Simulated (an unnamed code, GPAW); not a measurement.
# Second-order optical response of Cu3SeI (model structure)

How strongly does Cu3SeI (model structure) double the frequency of light? The cell was made here by substitution or stacking, whether or not such a phase is known. It was built so: All Ag replaced by Cu and S replaced by Se in the R3 structure of Ag3SI. The cell is first relaxed with the unnamed code.

Main program and level: GPAW 26.7.0; DFT, PBE, plane-wave PAW (GPAW data sets), scalar-relativistic, independent-particle second-harmonic generation.

## Step 1: Set-up

It takes space group R3 (No. 146, trigonal). Conventional cell: a = 6.664 Å, b = 6.664 Å, c = 8.162 Å, α = 90.00°, β = 90.00°, γ = 120.00°. Nearest to I lie 6 Cu at 2.93 to 3.06 Å. Nearest to Se lie 6 Cu at 2.44 to 2.46 Å. Cu has 2 Se at 2.44 to 2.46 Å and 4 Cu at 2.92 to 3.01 Å and 2 I at 2.93 to 3.06 Å nearest. All Ag replaced by Cu and S replaced by Se in the R3 structure of Ag3SI. Farther neighbours and most contacts between anions are not listed.

Coordinates:

```cif
data_structure
_symmetry_space_group_name_H-M 'P 1'
_symmetry_Int_Tables_number 1
_cell_length_a 4.7124
_cell_length_b 4.7124
_cell_length_c 4.7124
_cell_angle_alpha 90.000
_cell_angle_beta 90.000
_cell_angle_gamma 90.000
_cell_volume 104.65
loop_
_atom_site_label
_atom_site_type_symbol
_atom_site_fract_x
_atom_site_fract_y
_atom_site_fract_z
_atom_site_occupancy
I1 I 0.50000 0.50000 0.50000 1
Se2 Se 0.03190 0.03190 0.03190 1
Cu3 Cu 0.88950 0.01750 0.53000 1
Cu4 Cu 0.01750 0.53000 0.88950 1
Cu5 Cu 0.53000 0.88950 0.01750 1
```

## Step 2: Relaxation

The structure was built or cut out here, so it is relaxed before any spectrum is computed.

This step: DFT, PBE, plane-wave PAW, default files, scalar-relativistic, relaxation (unnamed code).

Input file input.yaml:

```yaml
crystal:
  lattice:
    - [3.33220152, 1.92384744, 2.72073115]
    - [-3.33220152, 1.92384744, 2.72073115]
    - [0.0, -3.84769489, 2.72073115]
  atoms:
    - { symbol: I, position: [0.5, 0.5, 0.5] }
    - { symbol: Se, position: [0.0319, 0.0319, 0.0319] }
    - { symbol: Cu, position: [0.8895, 0.0175, 0.53] }
    - { symbol: Cu, position: [0.0175, 0.53, 0.8895] }
    - { symbol: Cu, position: [0.53, 0.8895, 0.0175] }
kpoints:
  mp_grid: { grid: [5, 5, 5] }
scf:
  occupations: { method: fermi_dirac, width: 0.05 }
hamiltonian:
  xc: pbe
output:
  forces: true
  stress: true
relax:
  f_tol: 0.02
  max_steps: 50
  cell: {}
```

Started as:

```
dft run input.yaml --threads 1 --pin off --max-ram 4096MiB --backend cpu --events-out ev --progress --plain --runs-dir out
```

Numbers of over 12 decimals in the logs are rounded to 6 here.

The program printed:

```text
Engine: dft, x86_64-unknown-linux-gnu
Pseudopotentials: kind: paw
Pseudopotential: I, paw, valence charge 17, recommended cutoff 420 eV (normal), I.paw
Pseudopotential: Se, paw, valence charge 16, recommended cutoff 420 eV (normal), Se.paw
Pseudopotential: Cu, paw, valence charge 19, recommended cutoff 420 eV (normal), Cu.paw
Functional definition: PBE
  parameter kappa = 0.804
[...]
cell:  # Å, volume = 97.0758 Å³
    - [3.223381, 1.861020, 2.697099]
    - [-3.223381, 1.861020, 2.697099]
    - [-3.343107952904992e-18, -3.722040, 2.697099]
  atoms:
    - { symbol: I, position: [0.501664, 0.501664, 0.501664] }
    - { symbol: Se, position: [0.054883, 0.054883, 0.054883] }
    - { symbol: Cu, position: [0.842172, 0.016283, 0.553899] }
    - { symbol: Cu, position: [0.016283, 0.553899, 0.842172] }
    - { symbol: Cu, position: [0.553899, 0.842172, 0.016283] }
[key lines of the parts left out:]
SCF converged after 8 iterations
Free energy (F): -32857.539086 eV
Fermi energy:    11.494843 eV
P = ⅓ Tr σ = 0.0179 GPa (0.179 kbar)
```

Wall time 77 s (1 thread of Intel Xeon Platinum 8488C (Sapphire Rapids), shared host); peak memory 0.49 GiB.

The steps of the relaxation:

```tsv
step	energy less that of the first step (eV)	largest force component (eV/Å)	pressure (GPa)	volume (Å³)
1	0.0000	0.3830	-2.22	104.65
2	-0.1883	0.3452	-0.55	99.74
3	-0.2870	0.1265	1.47	94.75
4	-0.3007	0.0520	-0.67	98.13
5	-0.3026	0.0786	-0.19	97.77
6	-0.3051	0.0445	-0.05	97.11
7	-0.3055	0.0183	0.02	97.07
8	-0.3055	0.0124	-0.02	97.09
9	-0.3055	0.0003	0.00	97.08
10*	-0.3021	0.0003	0.02	97.08
```

Relaxation steps marked * repeat the geometry before them on a plane-wave basis chosen anew for their cell, so energy and pressure can jump there.

The run keeps the 3 symmetry operations that it works with, so distortions that break them were not tested.

```tsv
conventional cell, symmetrised	before	after	change
a (Å)	6.664	6.447	-3.3 %
b (Å)	6.664	6.447	-3.3 %
c (Å)	8.162	8.091	-0.9 %
volume (Å³/atom)	20.93	19.42	-7.2 %
```

The atoms that moved most (Å, as changes of fractional coordinates times the final cell):

```tsv
atom	dx	dy	dz	length
Cu5	0.230	-0.039	-0.066	0.242
Cu4	-0.081	0.218	-0.066	0.242
Cu3	-0.149	-0.179	-0.066	0.242
Se2	0.000	0.000	0.186	0.186
I1	0.000	0.000	0.013	0.013
```

Final coordinates:

```xyz
5
Lattice="3.2234 1.8610 2.6971 -3.2234 1.8610 2.6971 0.0000 -3.7220 2.6971" Properties=species:S:1:pos:R:3 pbc="T T T"
I     0.0000    0.0000    4.0591
Se    0.0000    0.0000    0.4441
Cu    2.6622   -0.4640    3.8093
Cu   -1.7329   -2.0735    3.8093
Cu   -0.9292    2.5375    3.8093
```

The relaxation ends with a largest force component of 3.3e-4 eV/Å and a pressure of 0.02 GPa.

## Step 3: Ground state

First the ground state: is it a metal or has it a gap?

This step: DFT, PBE, plane-wave PAW (GPAW data sets), scalar-relativistic, ground state (GPAW 26.7.0).

Input file gs.py:

```python
from ase import Atoms
from ase.dft.bandgap import bandgap
from gpaw import GPAW, PW, FermiDirac

atoms = Atoms(['I', 'Se', 'Cu', 'Cu', 'Cu'],
              cell=[[3.22338107, 1.86101993, 2.69709895],
                    [-3.22338107, 1.86101993, 2.69709895],
                    [0.00000000, -3.72203986, 2.69709895]],
              scaled_positions=[[0.50166368, 0.50166368, 0.50166368],
                                [0.05488263, 0.05488263, 0.05488263],
                                [0.84217165, 0.01628323, 0.55389881],
                                [0.01628323, 0.55389881, 0.84217165],
                                [0.55389881, 0.84217165, 0.01628323]],
              pbc=[True, True, True])
atoms.calc = GPAW(mode=PW(450), xc='PBE', kpts={'size': (5, 5, 5), 'gamma': True},
                  occupations=FermiDirac(0.05), maxiter=150, txt='gs.txt')
print('energy (eV)', atoms.get_potential_energy())
print('Fermi level (eV)', atoms.calc.get_fermi_level())
print('valence electrons', atoms.calc.get_number_of_electrons())
print('gap (eV)', bandgap(atoms.calc, output=None)[0])
print('direct gap (eV)', bandgap(atoms.calc, direct=True, output=None)[0])
atoms.calc.write('gs.gpw')
```

Started as:

```
OMP_NUM_THREADS=1 python gs.py
```

The program printed:

```text
__  _  _
 | _ |_)|_||  |
 |__||  | ||/\| - 26.7.0

Versions:
  Python: 3.12.14
  ASE:    3.29.0
  Numpy:  2.5.5
  Scipy:  1.18.1
  Libxc:  7.0.0

Input parameters:
  mode=PW(ecut=450.000000),
  kpts=MonkhorstPack(size=(5, 5, 5), gamma=True),
  maxiter=150,
  occupations=Occupations(name='fermi-dirac', width=0.05, fixmagmom=False),
  xc=XC(name='PBE')

Diagonalizing LCAO Hamiltonian
Converting LCAO to pw mode

[...]
|         30 |        13.484 |     0.000 |
|         31 |        15.296 |     0.000 |

Gap: 0.645 eV
Transition (v -> c):
  (s=0, k=40, n=22, [0.40, -0.40, 0.00]) -> (s=0, k=0, n=23, [0.00, 0.00, 0.00])
Direct/indirect transitions are different
Direct gap: 0.836 eV
Transition at: (s=0, k=0, n=22, [0.00, 0.00, 0.00])

--- standard output ---
energy (eV) -15.936006
Fermi level (eV) 6.585921
valence electrons 46.0
gap (eV) 0.644795
direct gap (eV) 0.835844
[key lines of the parts left out:]
Converged in 9 steps
Free energy:     -15.936039
dipole moment: (-0.000001, -0.000003, -31.697228)  # |e|*Ang
```

Numbers from this step:

```
energy                 : -15.94 eV
Fermi energy           : 6.586 eV
gap on the k-mesh      : 0.6448 eV
direct gap on the mesh : 0.8358 eV
electrons              : 46
```

There is a gap, 0.64 eV on this mesh (points off the mesh can give less).

## Step 4: Momentum matrix elements

Second-order sums need momentum matrix elements between all pairs of bands on a mesh that isn't folded by the point group.

This step: DFT, PBE, plane-wave PAW (GPAW data sets), scalar-relativistic, bands at fixed density, momentum matrix elements (GPAW 26.7.0).

Input file nlo.py:

```python
from ase.dft.bandgap import bandgap
from gpaw import GPAW, FermiDirac
from gpaw.nlopt.matrixel import make_nlodata

calc = GPAW('gs.gpw').fixed_density(kpts={'size': (6, 6, 6), 'gamma': True}, nbands=48, convergence={'bands': 42},
                                    occupations=FermiDirac(0.001), symmetry={'point_group': False, 'time_reversal': True}, txt='nlo.txt')
print('gap (eV)', bandgap(calc, output=None)[0])
print('direct gap (eV)', bandgap(calc, direct=True, output=None)[0])
calc.write('nlo.gpw', mode='all')
make_nlodata('nlo.gpw', ni=0, nf=42).write('mml.npz')
```

Started as:

```
OMP_NUM_THREADS=1 python nlo.py
```

The program printed:

```text
Diagonalizing LCAO Hamiltonian
Converting LCAO to pw mode
convergence criteria:
- Maximum integral of absolute [eigenst]ate change: 4e-08 eV^2 / valence electron
maximum number of iterations: 150

SCF iterations
|iter     |      energy | eigst |  dens |
|iter:   1||             | +2.50 |       |
|iter:   2||             | +1.50 |       |
|iter:   3||             | +0.68 |       |
[...]
|iter:  12||             | -6.43 |       |
|iter:  13||             | -7.17 |       |
|iter:  14||             | -7.73c|       |
SCF steps: 14
  __  _  _
 | _ |_)|_||  |
[...]
--------------------------------------------------------------------
Compute the momentum matrix elements:        11.835     0.006   0.0% |
 Contribution from PAW corrections:           4.989     4.989  42.2% |----------------|
 Contribution from pseudo wave functions:     6.840     6.840  57.8% |----------------------|
Get energies and fermi levels:                0.000     0.000   0.0% |
Other:                                        0.000     0.000   0.0% |
--------------------------------------------------------------------
Total:                                                 11.836 100.0%
```

## Step 5: Second-harmonic generation

The second-order response, which needs sums over three bands.

This step: DFT, PBE, plane-wave PAW (GPAW data sets), scalar-relativistic, independent-particle second-harmonic generation (GPAW 26.7.0).

Input file shg.py:

```python
import numpy as np
from gpaw.mpi import world
from gpaw.nlopt.basic import NLOData
from gpaw.nlopt.shg import get_shg

nlodata = NLOData.load('mml.npz', comm=world)
w = np.linspace(0.05, 6, 121)
for pol in ['xxx', 'xxy', 'xxz', 'xyz']:
    x = get_shg(nlodata, freqs=w, eta=0.05, pol=pol, eshift=0, gauge='lg', out_name=f'shg_{pol}.npy')
    np.savetxt(f'shg_{pol}.txt', np.c_[w, x[1].real * 1e12, x[1].imag * 1e12], fmt='%.5g', header='eV, Re and Im chi(2) in pm/V')
```

Started as:

```
OMP_NUM_THREADS=1 python shg.py
```

The program printed:

```text

--- standard output ---
Calculating SHG spectrum (in 1 cores).
Calculation in the lg gauge for element xxx.
[...]
```

This step gave:

```
largest chi(2) component at low energy : 390.9 pm/V
largest chi(2) at a resonance          : 1918 pm/V
```

Sum at mesh points, not converged in k. Table of |χ(2)(−2ω;ω,ω)| by pump photon energy:

```tsv
pump photon energy (eV)	xxx (pm/V)	xxy (pm/V)	xxz (pm/V)	xyz (pm/V)
0.25	350	85.2	624	32.1
0.50	452	322	1229	129
0.75	631	771	469	727
1.00	364	133	280	184
1.25	380	68.7	287	148
1.50	211	258	228	239
1.75	401	133	120	254
2.00	143	42.6	167	174
2.25	446	122	438	266
2.50	200	197	174	202
2.75	147	187	25.3	153
3.00	168	264	179	92.7
3.25	79.4	54.9	147	67.1
3.50	96.8	66.9	61.6	113
3.75	79.0	80.1	48.2	71.2
4.00	162	60.3	57.8	48.1
4.25	51.3	46.5	103	30.6
4.50	86.2	58.2	36.0	23.5
4.75	40.6	13.1	43.1	67.2
5.00	43.8	28.0	37.8	36.6
5.25	18.8	26.0	20.4	32.0
5.50	23.0	12.3	43.0	14.0
5.75	16.9	9.39	10.7	12.1
6.00	14.1	2.71	12.6	18.6
```

## Step 6: Outcome

* largest chi(2) component at low energy (second-harmonic generation, xxz): 391 pm/V

**Reading.** The largest component at low energy is 391 pm/V; the highest resonance of the components run reaches 1918 pm/V on the program's fine grid, a height that hangs on mesh and broadening. Heights and fine structure depend on the k-mesh and the broadening typed. These are independent-particle sums without local fields or excitons, and a gap that is too small makes χ(2) too large. Spin-orbit coupling is left out although heavy atoms are present. Second-order sums converge slowly in k, and this mesh is coarse, so single components can be off by a large factor. Besides steps told in other documents, this task had 2 runs with a known fault of program or setting; those not told in a step above aren't shown.

[Machine, clock and banner lines and Python warnings are left out of the logs.]

[Logs are printed without paths, hosts, clocks, repeated set-up lines and the standing remarks that a program may print on its own settings, such as how far it seeks lower states.]

[Hosts, paths, dates, database ids (printed as entryN), source tags and the programs' standing remarks are cut or masked in the printed files.]
